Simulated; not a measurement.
# Cd_i (4-fold void) (0) in a 54-atom cell of CdS (F-43m), part 2 of 2

Wanted: the geometry of Cd_i (4-fold void) at charge 0 in CdS (F-43m), and the states that it brings. We take a cell of 54 host atoms with 1 Cd put in.

Plane-wave PAW DFT, r2SCAN; relaxation and single points of a defect supercell.

So far: Starting point; Relaxation, r2SCAN.

### 2. Relaxation, r2SCAN (continued)

Level of this step: plane-wave PAW DFT, r2SCAN; relaxation of all atoms of a defect supercell; PAW set soft_1.

The steps of the relaxation:

```
step  energy less that of the first step (eV)  largest force component (eV/Å)
   1                                   0.0000                          2.1614
   2                                  -1.4246                          0.3350
   3                                  -1.5303                          0.1337
   4                                  -1.5388                          0.1387
   5                                  -1.5514                          0.0436
   6                                  -1.5540                          0.0117
   7                                  -1.5551                          0.0258
   8                                  -1.5556                          0.0116
```

The atoms that moved most (Å, from the sites as typed, ahead of the random displacement, the mean shift of all atoms taken out):

| atom | dx | dy | dz | length |
| --- | --- | --- | --- | --- |
| Cd35 | -0.289 | 0.153 | 0.156 | 0.362 |
| Cd13 | 0.141 | 0.135 | -0.284 | 0.345 |
| Cd5 | 0.142 | -0.270 | 0.138 | 0.335 |
| Cd55 | 0.138 | 0.165 | 0.159 | 0.267 |
| S28 | -0.070 | 0.152 | 0.150 | 0.224 |
| S44 | 0.135 | 0.144 | -0.059 | 0.206 |
| S40 | 0.135 | -0.054 | 0.141 | 0.203 |
| Cd53 | 0.078 | 0.066 | 0.069 | 0.123 |

The largest force component ends at 0.0116 eV/Å, within the tolerance of 0.02 eV/Å. The energy fell by 1.56 eV, counted from the randomly displaced start.

Neighbours of Cd55 at the end:

```csv
atom,distance (Å)
S12,2.751
S16,2.759
S54,2.780
Cd35,2.806
Cd17,2.806
Cd13,2.811
Cd5,2.811
S10,3.158
S48,3.191
S52,3.199
```

### 3. Single point on the relaxed structure

The relaxed structure is kept and the sampling changed to a 2×2×2 shifted mesh. This run also reports how far each state near the gap is spread, and the spin density at the nuclei.

The sampling is now a 2×2×2 shifted mesh.

q0_M2.point/input.yaml reads:

```yaml
crystal:
  checkpoint: "../q0_M2.relax.run"
  host: checkpoint
basis:
  ecutwfc: 500
  xc_grid: 2
hamiltonian:
  xc: r2scan
  pseudopotentials: { kind: paw, paw: { folder: soft_1 } }
kpoints:
  mp_grid: { grid: [2, 2, 2], shift: [0.5, 0.5, 0.5] }
magnetization:
  spin_polarized: true
  initial_magnetization: 2
  spin_locking: { lock_magnetization: hard }
scf:
  occupations: { method: fermi_dirac, width: 0.01 }
  max_iter: 80
output:
  forces: true
  eigenvalues: true
  charged_corrections:
    epsilon: 6.49
    static_epsilon: 10.34
    defect_position: [0.083333, 0.75, 0.75]
  eigenstates: { localisation: true }
  populations: true
  efg: {}
  band_densities: [{ bands: [v1, v1] }, { bands: [c1, c1] }]
  write_density: true
  write_potential: true
  volumetric_format: npy
checkpoint:
  read: "../q0_M2.relax.run"
  write: "../q0_M2.point.run"
  compress: false
  write_wavefunctions: false
  write_every: 100000
```

The run is started by

```
dft run input.yaml --threads 6 --pin off --max-ram 37683MiB --backend cuda --events-out ev --progress --plain --runs-dir out
```

Numbers of over 12 decimals in the logs are rounded to 6 here.

What it wrote:

```text
[...]
crystal.checkpoint: the structure is that of <dir>, a `relax` run, at its step 8: its result, under r2scan at a charge of 0 e; 55 atoms read, 0 with a starting moment; crystal.structure_sha256 for this input is
Cd: output.efg is read without spin–orbit coupling, which moves field gradients at and beside such atoms by some per cent and up to a factor of two; PAW files take it under magnetization.noncollinear and magnetization.spin_orbit
[...]
concurrent solve slots: 4 of 6 are kept, ahead of what memory takes: no pass of the eigensolver takes more rounds on 4
[...]
GPU FFT provider: cuFFT
GPU libraries: cuBLAS 13.8.2, cuFFT 12.4.0, cuSOLVER 12.3.4
Crystal: 55 atoms, lattice volume = 1371.338 Å³
Basis set: ecut = 500 eV, 34717 PW (Γ), exchange–correlation on 192×192×192 points (8 copies of the dense FFT grid, shifted against one another)
Bands: 435, of which v1, the nominal top of the filled ones, is band 361 counted from 1 (360 counted from 0)
Symmetry: 1 space group operations
[...]
k-points: 4 of 8 (time reversal used)
[...]
Stability of the state it starts from, as read at its close in the collinear treatment: not read, because the mixer in use, unlike msr1, does not test its closes by its own steps (another_mixer); its run was given moments
Starting moments: Σ|m| = 2 μB on 55 of 55 sites; this step starts from the density that it was given
[...]
GPU buffer pool allocated for 884736 grid points (all kernels)
[...]
SCF iter  11: F=-256007.679728 eV  HF=-256007.679728 eV  |F-HF|=2.88e-9  |Δ(HF+E_count)|=   1.28e-7  Δρ=7.64e-7 (↑7.64e-7 ↓7.20e-7)  dr2=2.50e-8  dr2_τ=4.59e-10  dr2_m=2.51e-10  M=2.000 μB ∫|m|=2.068 μB  ethr=1.03e-11  ⟨swp⟩=11.0  Hψ=25421  notcnv=0
SCF 1 converged in 11 iterations: F = -256007.679728 eV  dr2 = 2.50e-8
[...]
this state was not tested for a lower state beside it, because the mixer in use, unlike msr1, does not test its closes by its own steps (another_mixer; see scf.mixing.algorithm and scf.lower_state_search)
SCF converged after 11 iterations
Magnetization: 2.0000 μB (362.0000 up, 360.0000 down)
Absolute magnetization: 2.0875 μB (∫|ρ↑−ρ↓|, with the PAW one-centre terms)
[...]
Per-site moments (μB) at R_I (Å): [(0.00690204, 1.045659), (0.017012, 1.042318), (0.00692816, 1.041112), [... 52 left out ...]
Free energy (F): -256007.679728 eV
[...]
Internal energy: -256007.679728 eV  (E = F + TS)
E sigma→0 (E₀):  -256007.679728 eV
Entropy (-TS):   -0.000000 eV (-0.000 meV/atom)
Fermi energy:    8.832061 (↑ 9.503212, ↓ 7.429696) eV
[...]
--- Forces (eV/Å), atoms counted from 1 ---
  atom   1  Cd     0.00097175    -0.00560859    -0.00298652
  atom   2  S      0.00008260    -0.02135368    -0.02260013
  [... 2 atoms left out ...]
  atom   5  Cd     0.01641407     0.02775677     0.01373043
  [... 4 atoms left out ...]
  atom  10  S     -0.02802222    -0.07264401    -0.07103325
  [... 1 atom left out ...]
  atom  12  S     -0.01171027     0.06486634    -0.01488781
  atom  13  Cd     0.02013369     0.01937195     0.03721212
  [... 2 atoms left out ...]
  atom  16  S     -0.01350419    -0.01534397     0.06640442
  atom  17  Cd     0.01761515     0.02753823     0.02095131
  [... 17 atoms left out ...]
  atom  35  Cd     0.03040057     0.01959796     0.01760431
  [... 12 atoms left out ...]
  atom  48  S     -0.06919109    -0.06992843    -0.02628748
  [... 5 atoms left out ...]
  atom  54  S      0.05782622    -0.01030604    -0.01215122
  atom  55  Cd     0.04115076     0.02460477     0.02475743
  max |Σ_I F_I| component: 7.65e-4 eV/Å
--- PAW observables at the nuclei: V_zz in 10²¹ V/m², potentials from the cell's mean, atoms counted from 1 ---
  [... 8 lines on atoms farther from the defect left out ...]
  atom   5  Cd V_zz =   -12.476901   η = 0.4731   by run symmetry: allowed
            electrostatic potential = -7704.026435 V   contact ρ = 1092717.452661 e/Å³   contact ρ_s (e/Å³): all electrons +2.261147, valence +2.253158
  [... 8 lines on atoms farther from the defect left out ...]
  atom  10  S  V_zz =    +1.472542   η = 0.6995   by run symmetry: allowed
[...]
atom  12  S  V_zz =    +2.063831   η = 0.6985   by run symmetry: allowed
[...]
atom  13  Cd V_zz =   -12.675183   η = 0.4831   by run symmetry: allowed
[...]
atom  16  S  V_zz =    +2.010500   η = 0.7539   by run symmetry: allowed
[...]
atom  17  Cd V_zz =    -8.977241   η = 0.0824   by run symmetry: allowed
[...]
atom  35  Cd V_zz =   -12.901563   η = 0.4533   by run symmetry: allowed
[...]
atom  48  S  V_zz =    +1.462815   η = 0.6410   by run symmetry: allowed
[...]
atom  54  S  V_zz =    +1.909042   η = 0.8106   by run symmetry: allowed
[...]
atom  55  Cd V_zz =    +0.564190   η = 0.4818   by run symmetry: allowed
[...]
--- Band table (eV; the first three rows and the last of 8) ---
[...]
[... further k-points left out ...]
--- Löwdin populations: 55 sites ---
  site symbol       q [e]    m [muB]
     0     Cd     18.7204     0.0212
     1      S      7.1087     0.0192
  [... 2 atoms left out ...]
     4     Cd     18.7630     0.0257
  [... 4 atoms left out ...]
     9      S      7.1049     0.0763
  [... 1 atom left out ...]
    11      S      7.1259     0.0784
    12     Cd     18.7636     0.0258
  [... 2 atoms left out ...]
    15      S      7.1254     0.0781
    16     Cd     18.7649     0.0336
  [... 17 atoms left out ...]
    34     Cd     18.7641     0.0258
  [... 12 atoms left out ...]
    47      S      7.1042     0.0751
  [... 5 atoms left out ...]
    53      S      7.1244     0.0780
    54     Cd     19.1230     0.4074
  spilling = 0.007266 (of n_electrons = 722.000000)
--- Band densities, each state counted as filled ---
  window                                       electrons  max residual (eV)  cut levels
  bands: [v1, v1]                    1.000000 + 1.000000             3.5e-4           0
  bands: [c1, c1]                    1.000000 + 1.000000             4.6e-5           0
```

Run time: 32 s. Hardware: 1 × NVIDIA H100 80GB HBM3 with 6 threads of AMD EPYC 7R13 (Zen 3), shared host; peak memory 4 GiB; 2.1 min of CPU time.

Under r2SCAN at a 2×2×2 shifted mesh the largest force component on this structure is 0.07 eV/Å.

States next to the filling edge at the first k-point, on the run's own zero (eigenstates.tsv). The participation number counts the atoms that a state is spread over, of 55; bands count from 0.

```
spin  band  energy (eV)  occupation  participation  largest share on  share
down   354        6.068        1.00           33.6               S50   0.04
down   355        6.079        1.00           33.7               S20   0.07
down   356        6.221        1.00           38.0               S32   0.04
down   357        6.222        1.00           38.0                S2   0.05
down   358        6.554        1.00           35.7               S20   0.05
down   359        6.554        1.00           35.7               S20   0.05
down   360        8.298        0.00           31.5              Cd55   0.12
down   361        9.251        0.00           19.8              Cd55   0.18
down   362        9.737        0.00           35.7              Cd55   0.06
down   363        9.986        0.00           47.1               Cd1   0.04
down   364       10.037        0.00           29.3              Cd35   0.09
  up   356        6.189        1.00           37.6               S32   0.04
  up   357        6.190        1.00           37.5                S2   0.05
  up   358        6.525        1.00           35.0               S20   0.05
  up   359        6.525        1.00           35.1               S20   0.05
  up   360        8.029        1.00           17.6              Cd55   0.19
  up   361        8.996        1.00           29.6              Cd55   0.13
  up   362        9.631        0.00           35.4              Cd55   0.06
  up   363        9.931        0.00           46.2               Cd1   0.05
  up   364        9.940        0.00           27.4              Cd13   0.09
  up   365        9.941        0.00           27.3               Cd5   0.10
  up   366       10.044        0.00           34.0               Cd5   0.06
```

Under r2SCAN at the first k-point of a 2×2×2 shifted mesh, the highest filled state is spin up, spread over 30 of 55 atoms, and the lowest empty one, 0.70 eV below it, is spin down, spread over 32 of 55 atoms.

Löwdin populations of the atoms near the centre, and their excess over far atoms of the same element, which can also hold differences between inequivalent host sites (the log counts sites from 0):

```
atom  distance from the centre (Å)  electrons  excess
Cd55                          0.26     19.123   0.401
Cd17                          2.54     18.765   0.043
 Cd5                          2.86     18.763   0.041
Cd13                          2.87     18.764   0.042
Cd35                          2.89     18.764   0.042
 S12                          2.90      7.126   0.019
 S54                          2.90      7.124   0.018
 S16                          2.90      7.125   0.019
```

The largest moments in the atoms' spheres: Cd55 0.20, S10 0.07, S52 0.07, S48 0.07, S54 0.06, S16 0.06 μB.

Isotropic hyperfine couplings from the contact spin densities (Fermi contact term with core polarisation, no dipolar part), the largest:

```
atom  isotope  distance from the centre (Å)  contact spin density (e/Å³)  A (MHz)
Cd55    111Cd                          0.26                         52.0  -3664.9
Cd17    111Cd                          2.54                         2.61   -184.2
Cd21    111Cd                          4.89                         2.59   -182.4
Cd25    111Cd                          4.88                         2.58   -182.0
Cd37    111Cd                          4.89                         2.57   -181.5
Cd45    111Cd                          7.64                         2.38   -167.7
Cd27    111Cd                          7.62                         2.36   -166.4
Cd39    111Cd                          7.62                         2.34   -165.3
Cd43    111Cd                          7.62                         2.34   -165.2
Cd51    111Cd                          6.39                         2.33   -164.0
```

Spin density in the ac plane at fractional y = 0.750, through the centre, with atoms of Cd within 0.45 Å of it.

Ten even steps from '0' (-0.005 e/Å³) to '9' (0.061 e/Å³), each cell a mean:
```
00000000000000000000000000000000000
11000000000000000000000000000000011
22210000000000000000000000000000112
65321100000000000000000000000000124
73000210000000000000000000000000136
95291021000000000000000000000000125
79620033100000000000000000000000113
36986653210000000000000000000000111
12345542110000000000000000000000010
11111111100000000000000000000000000
00000000000000000000000000000000000
00000000000000000000000000000000000
00000000000000000000000000000000000
00000000000000000000000000000000000
00000000000000000011000000000000000
00000000000000000011100110000000000
00000000000000000000100000000000000
00000000000000000000010000000000000
00000000000010000000001111000000000
00000000000000000000000011000000000
00000000000000000000000000000000000
00000000000000000000000000000000000
00000000000000000000000000000000000
00000000000000000001000000000000000
```
Columns run along a (12.5 Å), rows up along c (12.5 Å). Atoms in or near the plane, at fractional coordinates: Cd at (0.09, 0.76).

Electrostatic potential energy in the ac plane at fractional y = 0.750, through the centre, with atoms of Cd within 0.45 Å of it. With pseudopotentials it is smooth inside the atoms' cores, unlike the true potential.

Values in eV, 13 rows by 16 columns, each cell a mean:
```
  6  11  11   9  -2  -5   8  11  11   3  -6   5  11  11   8   3
  4   5  10  11  10   7   9  11  12  11   8   8  11  12  11   9
 -7 -10  -2  10  11  11  11  12  11  11  11  11  11  11  11   9
  1  -9 -10   4   9  10  11  11  10   5   5  10  11  10   7   5
  0   6   4   7   5   2   8  11  10   1  -9   3  11  11   5  -8
  3   9  11  11   9   4   6  11  12  10   4   5  10  12  11   5
 11  11  12  12  12  11  10  11  12  12  11  11  11  12  12  11
 10  11  11  10   9  11  11  11  10   9  10  11  12  11   9   8
  2  10  11   8  -2   1  10  11   9  -1  -3   8  11  11   5  -7
 -1   9  12  11   3  -3   7  11  11   6  -4   3  11  12  10   1
 10  10  12  12  11   9  10  11  12  11  10   9  11  12  12  11
 11  11  11  11  11  11  11  11  11  11  11  11  11  10  10  10
  9  11  11   7   1   6  11  11   9   2   3  10  11  10   4   2
```
Columns run along a (12.5 Å; values clipped at the 3rd and 97th percentile), rows up along c (12.5 Å). Atoms in or near the plane, at fractional coordinates: Cd at (0.09, 0.76).

Valence density in the ac plane at fractional y = 0.750, through the centre, with atoms of Cd within 0.45 Å of it. It is the smooth field of the valence electrons, not physical close to the nuclei.

Values in e/Å³, 13 rows by 16 columns, each cell a mean:
```
 0  0  0  0  1  1  0  0  0  0  1  0  0  0  0  0
 0  0  0  0  0  0  0  0  0  0  0  0  0  0  0  0
 2 10  2  0  0  0  0  0  0  0  0  0  0  0  0  0
 1  9  5  0  0  0  0  0  0  0  0  0  0  0  0  0
 0  0  0  0  0  0  0  0  0  0  1  0  0  0  0  1
 0  0  0  0  0  0  0  0  0  0  0  0  0  0  0  0
 0  0  0  0  0  0  0  0  0  0  0  0  0  0  0  0
 0  0  0  0  0  0  0  0  0  0  0  0  0  0  0  0
 0  0  0  0  1  0  0  0  0  1  1  0  0  0  0  1
 1  0  0  0  0  1  0  0  0  0  1  0  0  0  0  0
 0  0  0  0  0  0  0  0  0  0  0  0  0  0  0  0
 0  0  0  0  0  0  0  0  0  0  0  0  0  0  0  0
 0  0  0  0  0  0  0  0  0  0  0  0  0  0  0  0
```
Columns run along a (12.5 Å), rows up along c (12.5 Å). Atoms in or near the plane, at fractional coordinates: Cd at (0.09, 0.76).

From the caveats of place-levels on the r2SCAN run of this state at a 2×2×2 shifted mesh, each cut to its opening words:

- charge 0 (2 μB): its alignment with the host at atomic sites is doubtful: the mean over the far sites moves by -0.0926 eV from their farther parts to their nearer, more than [...]
- charge 0 (2 μB): its moments are held at its close (magnetization.spin_locking), by a field of 0.534 eV a Bohr magneton, and its energy and levels are of the state that this [...]
- charge 0 (2 μB): flagged: stability check not made

### 4. Results

```json
{"charge": "0", "total moment": "2.00 μB, locked in the input", "energy over the lowest state of this charge, uncorrected": "0.66 eV", "energy gained in the first finished relaxation of this state as set up": "1.56 eV, from the start as set up", "largest displacement from the places given at the start": "0.36 Å", "neighbours of Cd55": "S 2.75, S 2.76, S 2.78, Cd 2.81, Cd 2.81, Cd 2.81, Cd 2.81 Å", "highest filled state at the first k-point": "spin up, spread over 30 of 55 atoms", "lowest empty state at the first k-point": "0.70 eV below it, spin down, spread over 32 of 55 atoms"}
```

What this shows: At charge 0 the cell relaxes by 1.56 eV from its start (a figure that depends in part on that start) in its first finished relaxation; after the last one (r2SCAN) atoms stand up to 0.36 Å from the places given at the start; at the first k-point the highest filled state is spread over 30 of 55 atoms and the lowest empty one lies 0.70 eV below it. place-levels (r2SCAN) holds charge 0 at 0 μB (lowest) and 2 μB (0.66 eV over the lowest), and puts (+1/0) at 1.54 eV (with band filling) and (0/−1) at 1.56 eV (with band filling) above the valence top, with a gap of 1.54 eV. Another run of this charge, with another spin or start, lies 0.66 eV lower under r2SCAN at a 2×2×2 shifted mesh, so this is not the ground state. The energy fell by 1.556 eV from the randomly displaced start; against the sites as typed, Cd35 ends farthest off, by 0.36 Å, once the mean shift is taken out. Under r2SCAN the spin or a carrier reads as spread out; as far as it is, those hyperfine couplings shrink as the cell grows and aren't those of a centre alone. What this leaves open: r2SCAN makes the gap too small and tends to spread out bound carriers; spin–orbit coupling, which can matter with heavy atoms, is left out.

[Logs are printed without paths, hosts, clocks, repeated set-up lines and the standing remarks that a program may print on its own settings, such as how far it seeks lower states.]

[Hosts, paths, dates, database ids (printed as entryN), source tags and the programs' standing remarks are cut or masked in the printed files.]

[A defect's name tells the site on which it was built; relaxed atoms can leave that site.]

[For some hosts the program warned that the k-mesh of the response run may be too coarse for force constants and the static dielectric constant; such warnings are not shown here.]
